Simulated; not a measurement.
# From PBEsol to G0W0: CaHBr (layers cut from the bulk crystal)

Wanted: the gap of CaHBr (layers cut from the bulk crystal) with a many-body correction, and the time that it takes.

Main program and level: unnamed code; PBEsol, then G0W0 on it, plane waves, PAW.

Most raw output is cut from this account.

In doubt: masses and optical values from hybrid runs of this build are listed as unsure (in some of the runs), which bears on the screening that GW takes from such a start.

**1. Set-up**

The cell holds 6 atoms: 2 Br, 2 Ca and 2 H. Its edges and angles: a = 3.858 Å, b = 3.858 Å, c = 37.600 Å, α = 90.0°, β = 90.0°, γ = 90.0°. It derives from CaHBr. Vacuum lies along c.

The start is a generated structure, not a measured one. At the settings of the band run the largest force is still 0.06 eV/Å. The default PAW set here is soft_2. Its files were made with PBE. The Coulomb interaction is cut off across the vacuum.

**2. Relaxation**

The structure is relaxed first.

This step: DFT, PBEsol-D3(BJ), plane waves, PAW.

Input file input.yaml:

```yaml
crystal:
  lattice:
    - [3.858, 0.0, 0.0]
    - [0.0, 3.858, 0.0]
    - [0.0, 0.0, 37.6]
  atoms:
    - { symbol: Br, position: [0.0, 0.5, 0.4305683489] }
    - { symbol: Ca, position: [0.5, 0.0, 0.4705441511] }
    - { symbol: H, position: [0.5, 0.5, 0.5] }
    - { symbol: H, position: [0.0, 0.0, 0.5] }
    - { symbol: Ca, position: [0.0, 0.5, 0.5294558489] }
    - { symbol: Br, position: [0.5, 0.0, 0.5694316511] }
  periodic: [true, true, false]
kpoints:
  mp_grid: { grid: [6, 6, 1] }
hamiltonian:
  xc: pbesol
  dispersion: d3bj
scf:
  occupations: { method: fermi_dirac, width: 0.02 }
relax:
  f_tol: 0.01
  max_steps: 100
  cell: {}
output:
  write_density: true
  write_potential: true
  elf: true
  volumetric_format: npy
```

Started as:

```sh
> dft run input.yaml --threads 8 --pin off --max-ram 17510MiB --backend cpu --events-out ev --progress --plain --runs-dir out
```

Elapsed: 7.6 s, on 8 threads of Arm Neoverse V2, shared host; peak memory 1.1 GiB; 49 s of CPU time.

Relaxation path:

```tsv
step	energy less that of the first step (eV)	largest force component (eV/Å)	volume (Å³)
1	0.0000	1.0460	559.64
2	-0.1684	0.4381	555.49
3	-0.2347	0.0578	542.27
4	-0.2567	0.0484	524.49
5	-0.2572	0.0054	523.17
6*	-0.2556	0.0053	523.17
```

Relaxation steps marked * repeat the geometry before them on a plane-wave basis chosen anew for their cell, so energy and pressure can jump there.

The run keeps the 16 symmetry operations that it works with, so distortions that break them were not tested.

```tsv
cell as run	before	after	change
a (Å)	3.858	3.730	-3.3 %
b (Å)	3.858	3.730	-3.3 %
```

The atoms that moved most (Å, along periodic axes as changes of fractional coordinates times the final cell, across vacuum about the mean position):

```tsv
atom	dx	dy	dz	length
Ca2	0.000	0.000	-0.170	0.170
Ca5	0.000	0.000	0.170	0.170
Br6	0.000	0.000	0.012	0.012
Br1	0.000	0.000	-0.012	0.012
```

The relaxed structure:

```cif
data_structure
_symmetry_space_group_name_H-M 'P 1'
_symmetry_Int_Tables_number 1
_cell_length_a 3.7302
_cell_length_b 3.7302
_cell_length_c 37.6000
_cell_angle_alpha 90.000
_cell_angle_beta 90.000
_cell_angle_gamma 90.000
_cell_volume 523.17
loop_
_atom_site_label
_atom_site_type_symbol
_atom_site_fract_x
_atom_site_fract_y
_atom_site_fract_z
_atom_site_occupancy
Br1 Br 0.00000 0.50000 0.43026 1
Ca2 Ca 0.50000 0.00000 0.46603 1
H3 H 0.50000 0.50000 0.50000 1
H4 H 0.00000 0.00000 0.50000 1
Ca5 Ca 0.00000 0.50000 0.53397 1
Br6 Br 0.50000 0.00000 0.56974 1
```

**3. Bands along the symmetry lines**

Levels along a band path and on the mesh show where this functional puts the band edges.

This step: DFT, PBEsol, plane waves, PAW.

The cell differs from the one that the last finished run ended in (c 37.600 → 33.700 Å).

Input file input.yaml:

```yaml
crystal:
  lattice:
    - [3.7301671325, 0.0, 0.0]
    - [0.0, 3.7301671325, 0.0]
    - [0.0, 0.0, 33.7]
  atoms:
    - { symbol: Br, position: [0.0, 0.5, 0.4221900662] }
    - { symbol: Ca, position: [0.5, 0.0, 0.4620996269] }
    - { symbol: H, position: [0.5, 0.5, 0.5] }
    - { symbol: H, position: [0.0, 0.0, 0.5] }
    - { symbol: Ca, position: [0.0, 0.5, 0.5379003731] }
    - { symbol: Br, position: [0.5, 0.0, 0.5778099338] }
  periodic: [true, true, false]
kpoints:
  mp_grid: { grid: [6, 6, 1] }
  band_path:
    path: [[0, 0, 0], [0.5, 0, 0], [0.5, 0.5, 0], [0, 0.5, 0], [0, 0, 0]]
    npoints: 10
hamiltonian:
  xc: pbesol
scf:
  occupations: { method: fermi_dirac, width: 0.02 }
  n_extra_bands: 6
output:
  eigenvalues: true
  forces: true
  stress: true
  write_density: true
  write_potential: true
  elf: true
  volumetric_format: npy
```

It took 2.8 s on 8 threads; peak memory 0.99 GiB; 19 s of CPU time.

Numbers from this step:

* filled bands: 18
* gap: 4.062 eV
* valence top at: k = (0.100, 0.000, 0.000)
* conduction bottom at: Γ
* least direct gap: 4.076 eV
* cell height: 33.70 Å
* thickness between outer atoms: 5.244 Å
* ionisation potential (top face): 6.759 eV
* electron affinity (top face): 2.697 eV

Over mesh and path the gap is 4.062 eV, from k = (0.100, 0.000, 0.000) to k = Γ. The least direct gap found is 4.076 eV, at k = Γ. On the 6×6×1 mesh alone the same run gives 4.076 eV, so that mesh misses an edge of PBEsol: 4.076 − 4.062 = +0.014 eV.

Electronic bands along the path, in eV, zero at the top of the highest nominally filled band:

```tsv
point	band 15	band 16	band 17	band 18	band 19	band 20	band 21	band 22
Γ	-0.77	-0.77	-0.53	-0.01	4.06	4.80	5.44	5.63
halfway	-0.77	-0.75	-0.36	-0.18	4.67	4.70	5.35	5.46
X	-0.75	-0.75	-0.51	-0.51	4.68	4.68	5.78	5.78
halfway	-1.65	-1.65	-0.66	-0.66	4.97	4.97	5.74	5.74
S	-1.41	-1.41	-0.93	-0.93	4.59	4.59	6.29	6.29
halfway	-1.65	-1.65	-0.66	-0.66	4.97	4.97	5.74	5.74
Y	-0.75	-0.75	-0.51	-0.51	4.68	4.68	5.78	5.78
halfway	-0.77	-0.75	-0.36	-0.18	4.67	4.70	5.35	5.46
Γ	-0.77	-0.77	-0.53	-0.01	4.06	4.80	5.44	5.63
```

Electrostatic potential energy in the ca plane at fractional y = 0.000, with atoms of Ca and H and Br within 0.2 Å of it. With pseudopotentials it is smooth inside the atoms' cores, unlike the true potential.

Values in eV, 6 rows by 16 columns, each cell a mean:
```
  0   0   0   0   0  -1  -3  -5 -12  -4  -3  -3  -1   0   0   0
  0   0   0   0   0  -2  -8 -24  -8  -2  -7 -26  -4   0   0   0
  0   0   0   0   0  -2 -18 -59 -19  -2 -23 -62 -14   0   0   0
  0   0   0   0   0  -2 -15 -52 -16  -2 -19 -58 -11   0   0   0
  0   0   0   0   0  -1  -6 -14  -6  -2  -5 -13  -2   0   0   0
  0   0   0   0   0  -1  -3  -4 -21  -7  -3  -2  -1   0   0   0
```
Columns run along c (16.0 Å, from fractional 0.24 to 0.72 of the cell; values clipped at the 3rd and 97th percentile), rows up along a (3.7 Å). Atoms in or near the plane, at fractional coordinates: Ca at (0.46, 0.50), H at (0.50, 0.00), Br at (0.58, 0.50).

ELF in the ca plane at fractional y = 0.000, with atoms of Ca and H and Br within 0.2 Å of it. It is the smooth field of the valence electrons, not physical close to the nuclei.

Values in units of 1e-1, 6 rows by 16 columns, each cell a mean:
```
0.0 0.0 0.2 0.6 0.5 6.0 9.5 2.3 4.0 3.3 0.8 0.0 0.0 0.0 0.0 0.0
0.0 0.0 0.1 0.3 4.5 3.7 3.6 3.7 8.1 8.1 4.1 0.4 0.0 0.0 0.0 0.0
0.0 0.0 0.0 1.0 8.0 7.1 0.4 5.5 3.7 6.7 5.8 0.9 0.0 0.0 0.0 0.0
0.0 0.0 0.1 0.7 7.7 6.5 0.6 5.1 5.3 7.4 5.5 0.8 0.0 0.0 0.0 0.0
0.0 0.0 0.2 0.4 2.4 3.2 6.2 3.0 7.8 7.3 3.0 0.3 0.0 0.0 0.0 0.0
0.0 0.0 0.2 0.7 0.6 7.3 9.8 2.4 2.1 1.5 0.3 0.0 0.0 0.0 0.0 0.0
```
Columns run along c (16.0 Å, from fractional 0.32 to 0.80 of the cell), rows up along a (3.7 Å). Atoms in or near the plane, at fractional coordinates: Ca at (0.46, 0.50), H at (0.50, 0.00), Br at (0.58, 0.50).

**4. G0W0 on the 4×4×1 mesh**

G0W0 replaces the xc potential by a self-energy built once from the orbitals of the start. Levels are corrected in the window of bands that the input names, at points of the mesh.

This step: G0W0 on PBEsol, plane waves, PAW.

input.yaml, the sections that differ from step 3:

```yaml
kpoints:
  mp_grid: { grid: [4, 4, 1] }
scf:
  occupations: { method: fixed }
  convergence: { dr2_threshold: 1.0e-10 }
gw:
  n_empty_bands: 557
  ecut_chi: 65.0
  qp_bands: [v2, c2]
  qp_kpoints: band_edges
  screening: { model: contour_deformation }
# crystal, hamiltonian: as in step 3
# output: removed
```

Elapsed: 70 s, on 8 threads; peak memory 5.9 GiB; 8.9 min of CPU time.

Numbers from this step:

```yaml
bands_summed: 575
plane_waves_in_the_screening_matrix: 609
q_points_in_the_mesh: 16
g0w0_gap_over_the_corrected_points: 6.991 eV
k_of_the_valence_top: 0, 0, 0
k_of_the_conduction_bottom: 0, 0, 0
starting_gap_on_the_mesh: 4.077 eV
z_at_the_valence_top: 0.7918
z_at_the_conduction_bottom: 0.8151
least_direct_g0w0_gap_over_the_corrected_points: 6.991 eV
```

Over all 6 irreducible mesh points the G0W0 gap is 6.991 eV, direct, at k = Γ. The PBEsol gap of this run on the mesh is 4.077 eV. The two states that bound the G0W0 gap lie that far apart at the start, so the correction of the gap is 6.991 − 4.077 = +2.914 eV. The start of this run differs from the step before in mesh (6×6×1 and 4×4×1).

Labels follow the order of the start: v1 is the top filled band, c1 the lowest empty one; levels that stay degenerate share a row, the window can cut a multiplet, doubted levels are not marked in this list, bands outside the window were not corrected, and the list may be a part of the corrected levels. The levels before and after the correction (eV, zero at the valence-band top of each column):

```tsv
	conduction bottom	valence top
Kohn-Sham	4.08	0.00
G0W0	6.99	0.00
```

```tsv
	level	occupation	energy (eV)
Kohn-Sham	Γ v2	2	-0.510
Kohn-Sham	Γ v1	2	0.000
Kohn-Sham	Γ c1	0	4.077
Kohn-Sham	Γ c2	0	4.811
G0W0	Γ v2	2	-0.746
G0W0	Γ v1	2	0.000
G0W0	Γ c1	0	6.991
G0W0	Γ c2	0	7.262
```

The parts of the quasiparticle energy for the two states that bound the G0W0 gap, in eV on the run's own scale (QP = start + Σx + Σc − Vxc, with Σc at the quasiparticle energy):

```tsv
edge	k	band	start	Σx	Σc	Vxc	Z	QP
valence top	Γ	18	−6.772	−14.473	1.608	−11.706	0.792	−7.932
conduction bottom	Γ	19	−2.696	−6.703	−4.000	−12.458	0.815	−0.940
```

**5. Spin-orbit coupling in PBEsol**

This run has two-component orbitals with spin-orbit coupling.

This step: DFT, PBEsol with spin-orbit coupling, plane waves, PAW.

input.yaml, the sections that differ from step 4:

```yaml
kpoints:
  mp_grid: { grid: [6, 6, 1] }
  band_path:
    path: [[0, 0, 0], [0.5, 0, 0], [0.5, 0.5, 0], [0, 0.5, 0], [0, 0, 0]]
    npoints: 10
scf:
  occupations: { method: fixed }
  n_extra_bands: 12
magnetization:
  noncollinear: true
  spin_orbit: true
output:
  eigenvalues: true
  forces: true
  stress: true
  write_density: true
  write_potential: true
  elf: true
  volumetric_format: npy
# crystal, hamiltonian: as in step 4
# gw: removed
```

The job ended after 27 s (8 threads; peak memory 2.6 GiB).

Numbers from this step:

| Item | Value |
| --- | --- |
| filled bands | 36 |
| gap | 4.058 eV |
| valence top at | k = (0.100, 0.000, 0.000) |
| conduction bottom at | Γ |
| least direct gap | 4.076 eV |
| cell height | 33.70 Å |
| thickness between outer atoms | 5.244 Å |
| ionisation potential (top face) | 6.754 eV |
| electron affinity (top face) | 2.695 eV |

Over mesh and path the gap is 4.058 eV, from k = (0.100, 0.000, 0.000) to k = Γ. The least direct gap found is 4.076 eV, at k = Γ. On the 6×6×1 mesh alone the same run gives 4.076 eV, so that mesh misses an edge of PBEsol+SOC: 4.076 − 4.058 = +0.018 eV. PBEsol+SOC against PBEsol: 4.058 − 4.062 = −0.004 eV, with the same mesh, set of files (read in its fully relativistic form for the spin-orbit run) and cutoff, and both edges at the same k points. The program's warnings for this run: xc potential rough in thin density.

**6. Side by side**

Each gap is the least one over the points named; times are wall times on shared hosts, not benchmarks. A G0W0 time includes the run's own self-consistent start. Rows marked * are further runs, not shown as steps, whose inputs differ from the G0W0 step on the same start in the columns given; solver thresholds can differ too.

```tsv
level	mesh	files, cutoff	bands summed, screening	points	gap (eV)	valence top	conduction bottom	least direct gap (eV)	time
PBEsol	6×6×1	soft_2 PAW, 420 eV	-	mesh and path	4.062	(0.100, 0.000, 0.000)	Γ	4.076	2.8 s
PBEsol+SOC	6×6×1	soft_2 PAW, 420 eV	-	mesh and path	4.058	(0.100, 0.000, 0.000)	Γ	4.076	27 s
G0W0@PBEsol*	4×4×1	soft_2 PAW, 420 eV	109, 19.5 eV	all 6 irreducible mesh points	7.056	Γ	Γ	7.056	6.4 s
G0W0@PBEsol*	4×4×1	soft_2 PAW, 420 eV	277, 39 eV	all 6 irreducible mesh points	6.931	Γ	Γ	6.931	18 s
G0W0@PBEsol	4×4×1	soft_2 PAW, 420 eV	575, 65 eV	all 6 irreducible mesh points	6.991	Γ	Γ	6.991	70 s
G0W0@PBEsol*	4×4×1	soft_2 PAW, 420 eV	1043, 97.5 eV	all 6 irreducible mesh points	7.057	Γ	Γ	7.057	4 min
G0W0@PBEsol*	6×6×1	soft_2 PAW, 420 eV	277, 39 eV	all 10 irreducible mesh points	6.979	Γ	Γ	6.979	46 s
G0W0@PBEsol*	2×2×1	soft_2 PAW, 420 eV	277, 39 eV	all 3 irreducible mesh points	6.465	Γ	Γ	6.465	8 s
```

**7. Results**

```json
{"PBEsol gap over mesh and path": "4.062 eV, from k = (0.100, 0.000, 0.000) to k = Γ", "G0W0@PBEsol gap over all 6 irreducible mesh points": "6.991 eV, direct, at k = Γ", "PBEsol+SOC gap over mesh and path": "4.058 eV", "GW settings": "4×4×1 mesh, 557 empty bands, screening to 65 eV", "known limits": "finite bands, screening cutoff and k mesh; no spin-orbit coupling in G0W0; screening cutoff under 40 eV in some runs; crude mesh"}
```

Over all 6 irreducible mesh points the G0W0 gap is 6.991 eV, direct, at k = Γ. The PBEsol gap of this run on the mesh is 4.077 eV. The two states that bound the G0W0 gap lie that far apart at the start, so the correction of the gap is 6.991 − 4.077 = +2.914 eV. The valence state moves by −7.932 − (−6.772) = −1.160 eV and the conduction state by −0.940 − (−2.696) = +1.756 eV, on the run's own scale; with 109 bands the edge states move by −0.723 and +2.257 eV, so the split between the edges depends on the bands and cutoff. Over mesh and path, PBEsol puts the valence top at k = (0.100, 0.000, 0.000), where no G0W0 correction was computed. The G0W0 gap over the whole zone is therefore not known from this run; at its settings it can only be equal to or under the 6.991 eV found, and no correction is carried over from another point. For the start itself the gap is 4.062 eV over mesh and path and 4.077 eV on the mesh of the G0W0 run, in runs that differ in mesh (6×6×1 and 4×4×1). From 109 bands and 19.5 eV to 1043 bands and 97.5 eV the gap moves by 7.057 − 7.056 = +0.001 eV (rung by rung 7.056, 6.931, 6.991, 7.057 eV); bands and screening cutoff rise together, so their parts are not told apart. A line in one over the bands through the two highest rungs gives 7.057 + (7.057 − 6.991) × 575 / (1043 − 575) = 7.138 eV, and through the pair below 6.991 + (6.991 − 6.931) × 277 / (575 − 277) = 7.047 eV. The two differ by 0.091 eV, not under the 0.030 eV asked, so the law does not hold well over these rungs and the limit is not known. With the 6×6×1 mesh in place of the 4×4×1 mesh and all else as in the G0W0@PBEsol row with 277 bands, the gap differs by 6.979 − 6.931 = +0.048 eV, and that of the start by 4.076 − 4.077 = −0.001 eV. With the 2×2×1 mesh in place of the 4×4×1 mesh and all else as in the G0W0@PBEsol row with 277 bands, the gap differs by 6.465 − 6.931 = −0.466 eV, and that of the start by 4.116 − 4.077 = +0.039 eV. G0W0 on other starts in this series, not shown as steps and not all at these settings: 7.635 eV on HSE06 (4×4×1, soft_2 PAW, 277 bands, 39 eV). PBEsol+SOC against PBEsol: 4.058 − 4.062 = −0.004 eV, with the same mesh, set of files (read in its fully relativistic form for the spin-orbit run) and cutoff, and both edges at the same k points. What spin-orbit coupling does to the G0W0 levels was not computed, so no sum with the G0W0 gap is formed. The G0W0 runs are scalar-relativistic. G0W0 is shown with one set of atomic data (soft_2 PAW), so the error from the files is not known here. A screening cutoff under 40 eV is crude: G0W0@PBEsol with 109 bands at 19.5 eV and G0W0@PBEsol with 277 bands at 39 eV. The 2×2×1 mesh is crude for this cell: the images of its supercell lie only 7 Å apart.

[Paths, hosts, dates, memory and timing lines, banners, echoed tables and standing remarks are left out of the program output.]

[Logs are printed without paths, hosts, clocks, repeated set-up lines and the standing remarks that a program may print on its own settings, such as how far it seeks lower states.]

[Runs of the session that timed out or met a known fault of the program may be left out.]

[Cells called generated may have been cut or substituted from an entry of the Crystallography Open Database or the Materials Project.]

[Hosts, paths, dates, database ids (printed as entryN), source tags and the programs' standing remarks are cut or masked in the printed files.]
